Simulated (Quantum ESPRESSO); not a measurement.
# Magnetic state of FeBO3 from several starts, part 2 of 3

A self-consistent run ends on one state, which hangs on the start. Several orders of FeBO3 are started in Quantum ESPRESSO and their energies compared.

Quantum ESPRESSO 7.5; PBEsol; plane waves with GBRV 1.5 PBEsol potentials, no spin-orbit coupling.

So far, absolute magnetization (μB): step 2 (start 1: ferro ++) 9.72.

### 3. Run 2 (antiferro +−)

pw.in reads:

```
&CONTROL
  calculation = 'scf'
  prefix = 'pwscf'
  outdir = './tmp'
  pseudo_dir = './pseudo'
  disk_io = 'nowf'
/
&SYSTEM
  ibrav = 0
  celldm(1) = 8
  nat = 10
  ntyp = 4
  ecutwfc = 40
  ecutrho = 280
  nbnd = 50
  occupations = 'smearing'
  smearing = 'fd'
  degauss = 0.00367493
  nspin = 2
  starting_magnetization(1) = 0.25
  starting_magnetization(2) = -0.25
  starting_magnetization(3) = 0
  starting_magnetization(4) = 0
/
&ELECTRONS
  conv_thr = 2d-08
  electron_maxstep = 150
  mixing_beta = 0.3
/
ATOMIC_SPECIES
Fe1    55.8450 fe_pbesol_v1.5.uspp.F.UPF
Fe2    55.8450 fe_pbesol_v1.5.uspp.F.UPF
B      10.8100 b_pbesol_v1.4.uspp.F.UPF
O      15.9990 o_pbesol_v1.2.uspp.F.UPF
CELL_PARAMETERS alat
   0.5463670657824    0.3154451724974    1.1411583635084
  -0.5463670657824    0.3154451724974    1.1411583635084
   0.0000000000000   -0.6308903450185    1.1411583635084
ATOMIC_POSITIONS crystal
Fe1     0.0000000000    0.0000000000    0.0000000000
Fe2     0.5000000000    0.5000000000    0.5000000000
B       0.2500000000    0.2500000000    0.2500000000
B       0.7500000000    0.7500000000    0.7500000000
O       0.5481000000    0.9519000000    0.2500000000
O       0.2500000000    0.5481000000    0.9519000000
O       0.9519000000    0.2500000000    0.5481000000
O       0.4519000000    0.0481000000    0.7500000000
O       0.7500000000    0.4519000000    0.0481000000
O       0.0481000000    0.7500000000    0.4519000000
K_POINTS automatic
6 6 6 0 0 0
```

The run is started by

```console
> OMP_NUM_THREADS=1 mpirun -n 4 pw.x -nk 4 -in pw.in > pw.out
```

The log of the run:

```text
[banner, memory and clock lines left out]
Program PWSCF v.7.5 starts

     Message from routine setup:
     using ibrav=0 with symmetry is DISCOURAGED, use correct ibrav instead

     bravais-lattice index     =            0
     lattice parameter (alat)  =       8.0000  a.u.
     unit-cell volume          =     604.1928 (a.u.)^3
     number of atoms/cell      =           10
     number of atomic types    =            4
     number of electrons       =        74.00
     number of Kohn-Sham states=           50
     kinetic-energy cutoff     =      40.0000  Ry
     charge density cutoff     =     280.0000  Ry
     scf convergence threshold =      2.0E-08
     mixing beta               =       0.3000
     number of iterations used =            8  plain     mixing
     Exchange-correlation= SLA  PW   PSX  PSC
                           (   1   4  10   8   0   0   0)

     celldm(1)=   8.000000  celldm(2)=   0.000000  celldm(3)=   0.000000
     celldm(4)=   0.000000  celldm(5)=   0.000000  celldm(6)=   0.000000

     crystal axes: (cart. coord. in units of alat)
               a(1) = (   0.546367   0.315445   1.141158 )
               a(2) = (  -0.546367   0.315445   1.141158 )
               a(3) = (   0.000000  -0.630890   1.141158 )

     reciprocal axes: (cart. coord. in units 2 pi/alat)
               b(1) = (  0.915136  0.528354  0.292101 )
               b(2) = ( -0.915136  0.528354  0.292101 )
               b(3) = (  0.000000 -1.056708  0.292101 )

     PseudoPot. # 1 for Fe read from file:
     fe_pbesol_v1.5.uspp.F.UPF
     Pseudo is Ultrasoft + core correction, Zval = 16.0

     PseudoPot. # 2 for Fe read from file:
     fe_pbesol_v1.5.uspp.F.UPF
     Pseudo is Ultrasoft + core correction, Zval = 16.0

     PseudoPot. # 3 for B  read from file:
     b_pbesol_v1.4.uspp.F.UPF
     Pseudo is Ultrasoft + core correction, Zval =  3.0

     PseudoPot. # 4 for O  read from file:
     o_pbesol_v1.2.uspp.F.UPF
     Pseudo is Ultrasoft + core correction, Zval =  6.0

     atomic species   valence    mass     pseudopotential
     Fe1              16.00    55.84500     Fe( 1.00)
     Fe2              16.00    55.84500     Fe( 1.00)
     B                 3.00    10.81000     B ( 1.00)
     O                 6.00    15.99900     O ( 1.00)

     Starting magnetic structure
     atomic species   magnetization
     Fe1             0.250
     Fe2            -0.250
     B               0.000
     O               0.000

      6 Sym. Ops., with inversion, found

   Cartesian axes

     site n.     atom                  positions (alat units)
         1        Fe1    tau(   1) = (   0.0000000   0.0000000   0.0000000  )
         2        Fe2    tau(   2) = (   0.0000000  -0.0000000   1.7117375  )
         3        B      tau(   3) = (   0.0000000  -0.0000000   0.8558688  )
         4        B      tau(   4) = (   0.0000000  -0.0000000   2.5676063  )
         5        O      tau(   5) = (  -0.2206230   0.3154452   1.9970271  )
         6        O      tau(   6) = (  -0.1628720  -0.3487877   1.9970271  )
         7        O      tau(   7) = (   0.3834950   0.0333426   1.9970271  )
         8        O      tau(   8) = (   0.2206230  -0.3154452   1.4264480  )
         9        O      tau(   9) = (   0.1628720   0.3487877   1.4264480  )
        10        O      tau(  10) = (  -0.3834950  -0.0333426   1.4264480  )

     number of k points=    40  Fermi-Dirac smearing, width (Ry)=  0.0037
                       cart. coord. in units 2pi/alat
        k(    1) = (   0.0000000   0.0000000   0.0000000), wk =   0.0046296
        k(    2) = (   0.0000000  -0.1761179   0.0486835), wk =   0.0277778
        k(    3) = (   0.0000000  -0.3522359   0.0973670), wk =   0.0277778
        k(    4) = (  -0.0000000   0.5283538  -0.1460504), wk =   0.0138889
        k(    5) = (  -0.1525226  -0.0880590   0.0973670), wk =   0.0277778
        [... 35 further k-points ...]

     Dense  grid:    47815 G-vectors     FFT dimensions: (  60,  60,  60)

     Smooth grid:    20671 G-vectors     FFT dimensions: (  45,  45,  45)

     Check: negative core charge=   -0.000027
     Generating pointlists ...
     new r_m :   0.1976 (alat units)  1.5811 (a.u.) for type    1
     new r_m :   0.1976 (alat units)  1.5811 (a.u.) for type    2
     new r_m :   0.1344 (alat units)  1.0750 (a.u.) for type    3
     new r_m :   0.1344 (alat units)  1.0750 (a.u.) for type    4

     Initial potential from superposition of free atoms

     starting charge      71.9994, renormalised to      74.0000
     Starting wfcs are   58 randomized atomic wfcs

     Self-consistent Calculation

     iteration #  1     ecut=    40.00 Ry     beta= 0.30
     Davidson diagonalization with overlap
     ethr =  1.00E-02,  avg # of iterations =  3.3

     total energy              =    -706.68586625 Ry
     estimated scf accuracy    <       1.24449709 Ry

     total magnetization       =     0.00 Bohr mag/cell
     absolute magnetization    =     8.93 Bohr mag/cell

     iteration #  2     ecut=    40.00 Ry     beta= 0.30
     Davidson diagonalization with overlap
     ethr =  1.68E-03,  avg # of iterations =  2.0

     total energy              =    -706.83341631 Ry
     estimated scf accuracy    <       0.58731482 Ry

     total magnetization       =    -0.00 Bohr mag/cell
     absolute magnetization    =     7.01 Bohr mag/cell

     [... further iterations left out ...]

     iteration # 11     ecut=    40.00 Ry     beta= 0.30
     Davidson diagonalization with overlap
     ethr =  4.54E-10,  avg # of iterations =  2.0

     total energy              =    -706.94987779 Ry
     estimated scf accuracy    <       0.00000002 Ry

     total magnetization       =     0.00 Bohr mag/cell
     absolute magnetization    =     8.28 Bohr mag/cell

     iteration # 12     ecut=    40.00 Ry     beta= 0.30
     Davidson diagonalization with overlap
     ethr =  2.86E-11,  avg # of iterations =  2.0

     Magnetic moment per site  (integrated on atomic sphere of radius R)
     atom   1 (R=0.198)  charge= 13.0996  magn=  3.7014
     atom   2 (R=0.198)  charge= 13.0996  magn= -3.7014
     atom   3 (R=0.134)  charge=  0.7587  magn=  0.0000
     atom   4 (R=0.134)  charge=  0.7587  magn=  0.0000
     atom   5 (R=0.134)  charge=  3.6516  magn= -0.0000
     atom   6 (R=0.134)  charge=  3.6516  magn= -0.0000
     atom   7 (R=0.134)  charge=  3.6516  magn= -0.0000
     atom   8 (R=0.134)  charge=  3.6516  magn= -0.0000
     atom   9 (R=0.134)  charge=  3.6516  magn= -0.0000
     atom  10 (R=0.134)  charge=  3.6516  magn= -0.0000

     End of self-consistent calculation

     [... lines left out ...]
     the Fermi energy is     8.9839 ev

!    total energy              =    -706.94987785 Ry
     estimated scf accuracy    <          3.0E-09 Ry
     smearing contrib. (-TS)   =      -0.00000368 Ry
     internal energy E=F+TS    =    -706.94987417 Ry

     The total energy is F=E-TS. E is the sum of the following terms:
     one-electron contribution =    -375.00743190 Ry
     hartree contribution      =     224.72818017 Ry
     xc contribution           =    -107.19409497 Ry
     ewald contribution        =    -449.47652747 Ry

     total magnetization       =     0.00 Bohr mag/cell
     absolute magnetization    =     8.28 Bohr mag/cell

     convergence has been achieved in  12 iterations
```

Run time: 46 s. Hardware: 4 MPI ranks of AMD EPYC 9R14 (Zen 4), shared host; peak memory 0.74 GiB; 3.1 min of CPU time.

Spin moment in the atom's sphere by atom:

```csv
atom,spin moment in the atom's sphere (μB)
Fe1,3.70
Fe2,-3.70
B3,0.00
B4,0.00
O5,0.00
O6,0.00
O7,0.00
O8,0.00
O9,0.00
O10,0.00
```

This step gave:

```
smearing term TS       : 5.01e-5 eV
magnetization          : 0 μB
absolute magnetization : 8.283 μB
final state            : antiferromagnetic
```

Spin density in the ac plane of the conventional cell at fractional y = 0.333, with atoms of Fe and B and O within 0.2 Å of it.

Ten even steps from '0' (-6.3 e/Å³) to '9' (6.3 e/Å³), each cell a mean:
```
44555554444454
55544554555544
55545555555555
44444555797555
44444555686554
54455455555555
44555444555455
55444555555555
44445555555555
44554455555555
55555544444444
55554444444444
44455545555544
55444555444544
45544444444454
55555444202444
45555544313444
44455444444444
44455445444555
55544444444444
44555444444444
55455444444445
44444555555554
54444555555555
```
Columns run along a (4.6 Å), rows up along c (14.5 Å), edges of the conventional cell, whose origin can differ from the input's. Atoms in or near the plane, at fractional coordinates: Fe at (0.67, 0.83), Fe at (0.67, 0.33), B at (0.67, 0.08), B at (0.67, 0.58), O at (0.96, 0.08), O at (0.00, 0.75), O at (0.04, 0.42), O at (0.37, 0.58), O at (0.33, 0.92), O at (0.30, 0.25).

Valence density in the ac plane of the conventional cell at fractional y = 0.333, with atoms of Fe and B and O within 0.2 Å of it. It is the smooth field of the valence electrons, not physical close to the nuclei.

Values in e/Å³, 24 rows by 14 columns, each cell a mean:
```
 0  0  0  1  1  1  0  0  0  0  0  0  0  0
 0  0  1  3  5  4  1  0  0  0  0  0  0  0
 0  0  1  2  4  3  1  1  1  1  1  0  0  0
 0  0  0  0  0  0  0  2 12 20 14  2  0  0
 1  1  0  0  0  0  0  1  8 14  9  2  1  1
 6  4  1  0  0  0  0  0  0  0  0  0  1  4
 4  3  1  0  0  0  0  0  0  0  0  0  1  3
 0  0  0  0  0  0  0  0  0  0  0  0  0  0
 0  0  0  0  1  1  1  0  0  0  0  0  0  0
 0  0  0  1  4  6  4  2  1  1  1  1  0  0
 0  0  0  1  3  4  3  1  1  0  1  0  0  0
 0  0  0  0  0  0  0  0  0  0  0  0  0  0
 1  1  0  0  0  0  0  0  0  0  0  0  0  1
 6  4  1  0  0  0  0  0  0  0  0  0  1  4
 4  3  1  0  0  0  0  0  1  1  1  1  1  3
 0  0  0  0  0  0  0  2 12 20 14  2  0  0
 0  0  0  1  1  1  1  1  8 14  9  2  0  0
 0  0  1  3  6  4  1  0  0  0  0  0  0  0
 0  0  1  2  4  3  1  0  0  0  0  0  0  0
 0  0  0  0  0  0  0  0  0  0  0  0  0  0
 1  0  0  0  0  0  0  0  0  0  0  0  1  1
 5  2  0  0  0  0  0  0  1  1  1  1  3  6
 4  1  0  0  0  0  0  0  1  0  1  1  2  4
 0  0  0  0  0  0  0  0  0  0  0  0  0  0
```
Columns run along a (4.6 Å), rows up along c (14.5 Å), edges of the conventional cell, whose origin can differ from the input's. Atoms in or near the plane, at fractional coordinates: Fe at (0.67, 0.83), Fe at (0.67, 0.33), B at (0.67, 0.08), B at (0.67, 0.58), O at (0.96, 0.08), O at (0.00, 0.75), O at (0.04, 0.42), O at (0.37, 0.58), O at (0.33, 0.92), O at (0.30, 0.25).

### 4. Energies of the orders

An order is kept where moments of 0.15 μB or more survive with the typed signs; meshes match where a doubled cell samples the same k points as the first cell.

Orders:

```
       start        final state  typed order kept  energy over the lowest (meV a seeded atom)  largest site moment (μB)  net moment (μB a cell of the first run)  mesh matched  CPU time (s)
    ferro ++      ferromagnetic               yes                                       275.2                     3.817                                     9.71           yes         197.2
antiferro +-  antiferromagnetic               yes                                           0                     3.701                                        0           yes           183
```

### 5. The lowest state again, with its states saved

Edit pw.in of step 3 so:

```diff
@@ -5,3 +5,3 @@
   pseudo_dir = './pseudo'
-  disk_io = 'nowf'
+  disk_io = 'low'
 /
@@ -14,3 +14,3 @@
   ecutrho = 280
-  nbnd = 50
+  nbnd = 54
   occupations = 'smearing'
```

The log of the run:

```text
     [... lines left out ...]
Program PWSCF v.7.5 starts
     [... lines left out ...]
     number of atoms/cell      =           10
     [... lines left out ...]
     number of electrons       =        74.00
     number of Kohn-Sham states=           54
     kinetic-energy cutoff     =      40.0000  Ry
     charge density cutoff     =     280.0000  Ry
     scf convergence threshold =      2.0E-08
     [... lines left out ...]
      6 Sym. Ops., with inversion, found
     [... lines left out ...]
     number of k points=    40  Fermi-Dirac smearing, width (Ry)=  0.0037
     [... lines left out ...]
     iteration # 11     ecut=    40.00 Ry     beta= 0.30
     [... lines left out ...]
     Magnetic moment per site  (integrated on atomic sphere of radius R)
     atom   1 (R=0.198)  charge= 13.0997  magn=  3.7013
     atom   2 (R=0.198)  charge= 13.0997  magn= -3.7013
     atom   3 (R=0.134)  charge=  0.7587  magn= -0.0000
     atom   4 (R=0.134)  charge=  0.7587  magn= -0.0000
     atom   5 (R=0.134)  charge=  3.6515  magn=  0.0000
     atom   6 (R=0.134)  charge=  3.6515  magn=  0.0000
     atom   7 (R=0.134)  charge=  3.6515  magn=  0.0000
     atom   8 (R=0.134)  charge=  3.6515  magn=  0.0000
     atom   9 (R=0.134)  charge=  3.6515  magn=  0.0000
     atom  10 (R=0.134)  charge=  3.6515  magn=  0.0000
     [... lines left out ...]
     the Fermi energy is     8.9838 ev
!    total energy              =    -706.94987785 Ry
     estimated scf accuracy    <       0.00000002 Ry
     smearing contrib. (-TS)   =      -0.00000369 Ry
     [... lines left out ...]
     total magnetization       =    -0.00 Bohr mag/cell
     absolute magnetization    =     8.28 Bohr mag/cell
     convergence has been achieved in  11 iterations
```

Run time: 44 s. Hardware: 4 MPI ranks; peak memory 0.75 GiB.

Read from the output:

| Property | Result |
| --- | --- |
| smearing term TS | 5.02e-5 eV |
| magnetization | 0 μB |
| absolute magnetization | 8.283 μB |
| final state | antiferromagnetic |
| largest moment | 3.701 μB |

(Part 2 of 3 ends here.)

[Logs and program files are shortened in this print: banners, set-up blocks, solver, clock and traceback lines can be left out without a mark of their own.]

[Logs are printed without paths, hosts, clocks, repeated set-up lines and the standing remarks that a program may print on its own settings, such as how far it seeks lower states.]

[Hosts, paths, dates, database ids (printed as entryN), source tags and the programs' standing remarks are cut or masked in the printed files.]

[Where a cell is said to come from a database of computed structures, the database is the Materials Project.]
